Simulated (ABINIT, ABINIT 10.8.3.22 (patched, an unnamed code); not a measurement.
**A GW chain in ABINIT: AlGaN2 (P3m1)**

Aim: the G0W0 gap of AlGaN2 (P3m1) on LDA, step by step.

Calculated with ABINIT 10.8.3.22 (patched build); LDA and many-body steps on it, plane waves.

### Step 1. The structure

It takes space group P3m1 (No. 156, trigonal). Conventional cell: a = 3.145 Å, b = 3.145 Å, c = 5.097 Å, α = 90.00°, β = 90.00°, γ = 120.00°. Al has 4 N at 1.89 to 1.90 Å nearest. Nearest to Ga lie 4 N at 1.93 to 1.96 Å. Nearest to N lie 3 Al at 1.90 Å and 1 Ga at 1.96 Å. Nearest to N lie 1 Al at 1.89 Å and 3 Ga at 1.93 Å. Farther neighbours and most contacts between anions are not listed.

Structure file:

```cif
data_structure
_symmetry_space_group_name_H-M 'P 1'
_symmetry_Int_Tables_number 1
_cell_length_a 3.1453
_cell_length_b 3.1453
_cell_length_c 5.0969
_cell_angle_alpha 90.000
_cell_angle_beta 90.000
_cell_angle_gamma 120.000
_cell_volume 43.67
loop_
_atom_site_label
_atom_site_type_symbol
_atom_site_fract_x
_atom_site_fract_y
_atom_site_fract_z
_atom_site_occupancy
Al1 Al 0.00000 0.00000 0.99926 1
Ga2 Ga 0.66667 0.33333 0.49717 1
N3 N 0.66667 0.33333 0.11180 1
N4 N 0.00000 0.00000 0.62816 1
```

The cell and positions are those that the Materials Project relaxed with its own functionals (PBE, PBE+U or r2SCAN), kept fixed.

### Step 2. Ground state

This step: ABINIT 10.8.3.22 (patched build); DFT, LDA, plane waves, norm-conserving pseudopotentials.

The ground-state density comes first.

Contents of run.abi:

```
acell 3*1.0 Angstrom
rprim 
  3.145282644058 -0.000000000015 0.000000000000
  -1.572641322016 2.723894671844 0.000000000000
  0.000000000000 0.000000000000 5.096893730000
ntypat 3
znucl 13 31 7
natom 4
typat 1 2 3 3
xred 
  0.000000000000 0.000000000000 0.999263770000
  0.666666666667 0.333333333333 0.497174210000
  0.666666666667 0.333333333333 0.111803640000
  0.000000000000 0.000000000000 0.628158390000
pp_dirpath "pseudos"
pseudos "Al.upf, Ga.upf, N.upf"
ecut 36
ngkpt 6 6 4
nshiftk 1
shiftk 0 0 0
kptopt 1
chksymbreak 0
nband 19
occopt 1
tolvrs 1e-10
nstep 60
prtwf 0
optforces 0
optstress 0
indata_prefix "in"
outdata_prefix "out"
tmpdata_prefix "tmp"
```

Run with:

```bash
> abinit run.abi > log
```

Numbers of over 12 decimals in the logs are rounded to 6 here.

What it wrote:

```text
.Version 10.8.3.22 of ABINIT. v10.8.2 released Aug 2026.

 Symmetries : space group P3 m 1 (#156); Bravais hP (primitive hexag.)
================================================================================
 Values of the parameters that define the memory need of the present run
     intxc =       0    ionmov =       0      iscf =       7    lmnmax =       6
     lnmax =       6     mgfft =      54  mpssoang =       3    mqgrid =    3001
     natom =       4  nloc_mem =       1    nspden =       1   nspinor =       1
    nsppol =       1      nsym =       6    n1xccc =    2501    ntypat =       3
    occopt =       1   xclevel =       1
-    mband =          19        mffmem =           1         mkmem =          24
       mpw =        3066          nfft =       69984          nkpt =          24
================================================================================
  Rough estimation (10% accuracy) of disk space for files :
================================================================================

--------------------------------------------------------------------------------
------------- Echo of variables that govern the present computation ------------
--------------------------------------------------------------------------------
 -outvars: echo values of preprocessed input variables --------
            acell      1.8897261259E+00  1.8897261259E+00  1.8897261259E+00 Bohr

      chksymbreak           0
             ecut      3.60000000E+01 Hartree
-          fftalg         112

              ixc       -1012
              kpt      0.00000000E+00  0.00000000E+00  0.00000000E+00
                       1.66666667E-01  0.00000000E+00  0.00000000E+00
                       3.33333333E-01  0.00000000E+00  0.00000000E+00
                       5.00000000E-01  0.00000000E+00  0.00000000E+00
                       1.66666667E-01  1.66666667E-01  0.00000000E+00
                       3.33333333E-01  1.66666667E-01  0.00000000E+00
                       3.33333333E-01  3.33333333E-01  0.00000000E+00
                       0.00000000E+00  0.00000000E+00  2.50000000E-01
                       1.66666667E-01  0.00000000E+00  2.50000000E-01
   [... 13 further rows ...]
                       3.33333333E-01  1.66666667E-01  5.00000000E-01
                       3.33333333E-01  3.33333333E-01  5.00000000E-01
         kptrlatt        6    0    0      0    6    0      0    0    4
          kptrlen      3.56623367E+01
P           mkmem          24
            natom           4
            nband          19
            ngfft          36      36      54
             nkpt          24
            nstep          60
             nsym           6
           ntypat           3
              occ      2.000000  2.000000  2.000000  2.000000  2.000000  2.000000
                       2.000000  2.000000  2.000000  2.000000  2.000000  2.000000
                       2.000000  0.000000  0.000000  0.000000  0.000000  0.000000
                       0.000000
        optforces           0
        optstress           0
            prtwf           0
            rprim      3.1452826441E+00 -1.5000000000E-11  0.0000000000E+00
[...]
spgroup         156

           tolvrs      1.00000000E-10

             xred      0.0000000000E+00  0.0000000000E+00  9.9926377000E-01
[...]
znucl       13.00000   31.00000    7.00000

================================================================================

 chkinp: Checking input parameters for consistency.

================================================================================
== DATASET  1 ==================================================================
-   mpi_nproc: 1, omp_nthreads: -1 (-1 if OMP is not activated)

--- !DatasetInfo
iteration_state: {dtset: 1, }
dimensions: {natom: 4, nkpt: 24, mband: 19, nsppol: 1, nspinor: 1, nspden: 1, mpw: 3066, }
cutoff_energies: {ecut:  36.0, pawecutdg:  -1.0, }
electrons: {nelect:   2.60000000E+01, charge:   0.00000000E+00, occopt:   1.00000000E+00, tsmear:   1.00000000E-02, }

 Real(R)+Recip(G) space primitive vectors, cartesian coordinates (Bohr,Bohr^-1):
 R(1)=  5.9437228  0.0000000  0.0000000  G(1)=  0.1682447  0.0971361  0.0000000
 R(2)= -2.9718614  5.1474149  0.0000000  G(2)=  0.0000000  0.1942723  0.0000000
 R(3)=  0.0000000  0.0000000  9.6317332  G(3)=  0.0000000  0.0000000  0.1038235
 Unit cell volume ucvol=  2.9468102E+02 bohr^3
 Angles (23,13,12)=  9.00000000E+01  9.00000000E+01  1.20000000E+02 degrees

 getcut: wavevector=  0.0000  0.0000  0.0000  ngfft=  36  36  54
         ecut(hartree)=     36.000   => boxcut(ratio)=   2.07574

--- Pseudopotential description ------------------------------------------------
- Al Generated using ONCVPSP code by D. R. Hamann
- 13.00000   3.00000  180309                  znucl, zion, pspdat
12 -1012 2 -1 1854                            pspcod,pspxc,lmax,lloc,mmax
     nproj     2     2     2
  pspatm : epsatm=    0.57439143
         --- l  ekb(1:nproj) -->
[...]
pspatm: atomic psp has been read  and splines computed

- Ga Generated using ONCVPSP code by D. R. Hamann
- 31.00000  13.00000  180309                  znucl, zion, pspdat
12 -1012 2 -1 1858                            pspcod,pspxc,lmax,lloc,mmax
     nproj     2     2     2
  pspatm : epsatm=   24.58383104
         --- l  ekb(1:nproj) -->
[...]
pspatm: atomic psp has been read  and splines computed

- N Generated using ONCVPSP code by D. R. Hamann
-  7.00000   5.00000  180309                  znucl, zion, pspdat
12 -1012 1 -1 1058                            pspcod,pspxc,lmax,lloc,mmax
     nproj     2     2     0
  pspatm : epsatm=    5.30777321
         --- l  ekb(1:nproj) -->
[...]
pspatm: atomic psp has been read  and splines computed

   9.30117991E+02                                ecore*ucvol(ha*bohr**3)
--------------------------------------------------------------------------------

_setup2: Arith. and geom. avg. npw (full set) are    3041.521    3041.501

================================================================================

--- !BeginCycle
iteration_state: {dtset: 1, }
solver: {iscf: 7, nstep: 60, nline: 4, wfoptalg: 0, }
tolerances: {tolvrs: 1.00E-10, }

     iter   Etot(hartree)      deltaE(h)  residm     vres2
 ETOT  1  -98.321574550965    -9.832E+01 5.670E-01 1.997E+03
 ETOT  2  -99.191325458548    -8.698E-01 6.864E-02 1.807E+03
 ETOT  3  -99.611248018593    -4.199E-01 1.969E-02 3.525E+01
 ETOT  4  -99.614729932976    -3.482E-03 2.802E-02 1.032E+01
 ETOT  5  -99.615628148352    -8.982E-04 5.236E-03 1.037E+00
 ETOT  6  -99.615759516528    -1.314E-04 3.251E-03 1.091E-01
 ETOT  7  -99.615768562745    -9.046E-06 5.129E-04 4.672E-02
 ETOT  8  -99.615771301844    -2.739E-06 5.459E-04 3.574E-03
 ETOT  9  -99.615771604579    -3.027E-07 1.797E-04 1.488E-04
 ETOT 10  -99.615771617104    -1.253E-08 1.997E-04 1.566E-06
 ETOT 11  -99.615771617233    -1.288E-10 5.599E-05 4.408E-08
 ETOT 12  -99.615771617241    -8.043E-12 6.712E-05 4.347E-10
 ETOT 13  -99.615771617239     2.046E-12 1.732E-05 2.276E-11

 At SCF step   13       vres2   =  2.28E-11 < tolvrs=  1.00E-10 =>converged.

--- !ResultsGS
iteration_state: {dtset: 1, }
comment   : Summary of ground state results
lattice_vectors:
- [  5.9437228,  -0.0000000,   0.0000000, ]
- [ -2.9718614,   5.1474149,   0.0000000, ]
- [  0.0000000,   0.0000000,   9.6317332, ]
lattice_lengths: [   5.94372,    5.94372,    9.63173, ]
lattice_angles: [ 90.000,  90.000, 120.000, ] # degrees, (23, 13, 12)
lattice_volume:   2.9468102E+02
convergence: {deltae:  2.046E-12, res2:  2.276E-11, residm:  1.732E-05, diffor:  0.000E+00, }
etotal    :  -9.96157716E+01
entropy   :   0.00000000E+00
fermie    :   1.97749392E-01
cartesian_stress_tensor: null
pressure_GPa: null
xred      :
- [  0.0000E+00,   0.0000E+00,   9.9926E-01, Al]
- [  6.6667E-01,   3.3333E-01,   4.9717E-01, Ga]
- [  6.6667E-01,   3.3333E-01,   1.1180E-01,  N]
- [  0.0000E+00,   0.0000E+00,   6.2816E-01,  N]
cartesian_forces: null
force_length_stats: {min: null, max: null, mean: null, }

 Integrated electronic density in atomic spheres:
 ------------------------------------------------
 Atom  Sphere_radius  Integrated_density
[...]
================================================================================

 ----iterations are completed or convergence reached----

 Mean square residual over all n,k,spin=   87.956E-09; max=  17.319E-06
 reduced coordinates (array xred) for    4 atoms
       0.000000000000      0.000000000000      0.999263770000
       0.666666666667      0.333333333333      0.497174210000
       0.666666666667      0.333333333333      0.111803640000
       0.000000000000      0.000000000000      0.628158390000
 rms dE/dt=  0.0000E+00; max dE/dt=  0.0000E+00; dE/dt below (all hartree)
    1       0.000000000000      0.000000000000      0.000000000000
    2       0.000000000000      0.000000000000      0.000000000000
    3       0.000000000000      0.000000000000      0.000000000000
    4       0.000000000000      0.000000000000      0.000000000000

 cartesian coordinates (angstrom) at end:
    1      0.000000     0.000000     5.093141
    2      1.572641     0.907965     2.534044
    3      1.572641     0.907965     0.569851
    4      0.000000     0.000000     3.201657
 length scales=  1.889726125908  1.889726125908  1.889726125908 bohr
              =  1.000000000000  1.000000000000  1.000000000000 angstroms
 prteigrs : about to open file out_EIG
 Fermi (or HOMO) energy (hartree) =   0.19775   Average Vxc (hartree)=  -0.42719
 Eigenvalues (hartree) for nkpt=  24  k points:
 kpt#   1, nband= 19, wtk=  0.00694, kpt=  0.0000  0.0000  0.0000 (reduced coord)
  -0.37211   -0.32898   -0.29329   -0.29329   -0.28342   -0.28342   -0.24748   -0.04649
   0.15754    0.15754    0.19356    0.19775    0.19775    0.30510    0.39925    0.54992
   0.58010    0.58010    0.62871
 prteigrs : prtvol=0 or 1, do not print more k-points.

--- !EnergyTerms
iteration_state     : {dtset: 1, }
comment             : Components of total free energy in Hartree
kinetic             :  7.81519700605981E+01
hartree             :  3.13544589930349E+01
xc                  : -2.79130213179606E+01
Ewald energy        : -6.20261153337129E+01
psp_core            :  3.15635523613426E+00
local_psp           : -8.22883533729018E+01
non_local_psp       : -4.00510658824308E+01
total_energy        : -9.96157716172389E+01
total_energy_eV     : -2.71068323766812E+03
band_energy         : -2.97128092137858E+00

== END DATASET(S) ==============================================================
================================================================================

 -outvars: echo values of variables after computation  --------
           etotal     -9.9615771617E+01
            nband          19
             nkpt          24
          spgroup         156
 [... the other variables as echoed above ...]

 Calculation completed.
```

Wall time 58 s (1 MPI rank of Arm Neoverse V1, shared host); peak memory 0.09 GiB.

This step gave:

| Quantity | Value |
| --- | --- |
| total energy | -2710.6832 eV |
| gap | 2.921 eV |
| k of the valence top | 0, 0, 0 |
| k of the conduction bottom | 0, 0, 0 |
| least direct gap | 2.921 eV |

The gap is direct, at Γ.

(Part 1 of 3 ends here.)

[Paths, hosts, dates, memory and timing lines, banners, echoed tables and standing remarks are left out of the program output.]

[Logs are printed without paths, hosts, clocks, repeated set-up lines and the standing remarks that a program may print on its own settings, such as how far it seeks lower states.]

[Runs of the session that timed out or met a known fault of the program may be left out.]

[Hosts, paths, dates, database ids (printed as entryN), source tags and the programs' standing remarks are cut or masked in the printed files.]

[G0W0 gaps are taken among the corrected bands and points alone; a level outside them can change the order at an edge.]

[Where the unnamed code stands beside ABINIT at settings called matched, ABINIT's density can come from a denser mesh and the files from another edition; pairs whose starting gaps differed by over 0.03 eV were left out, so agreement reads better than it is.]
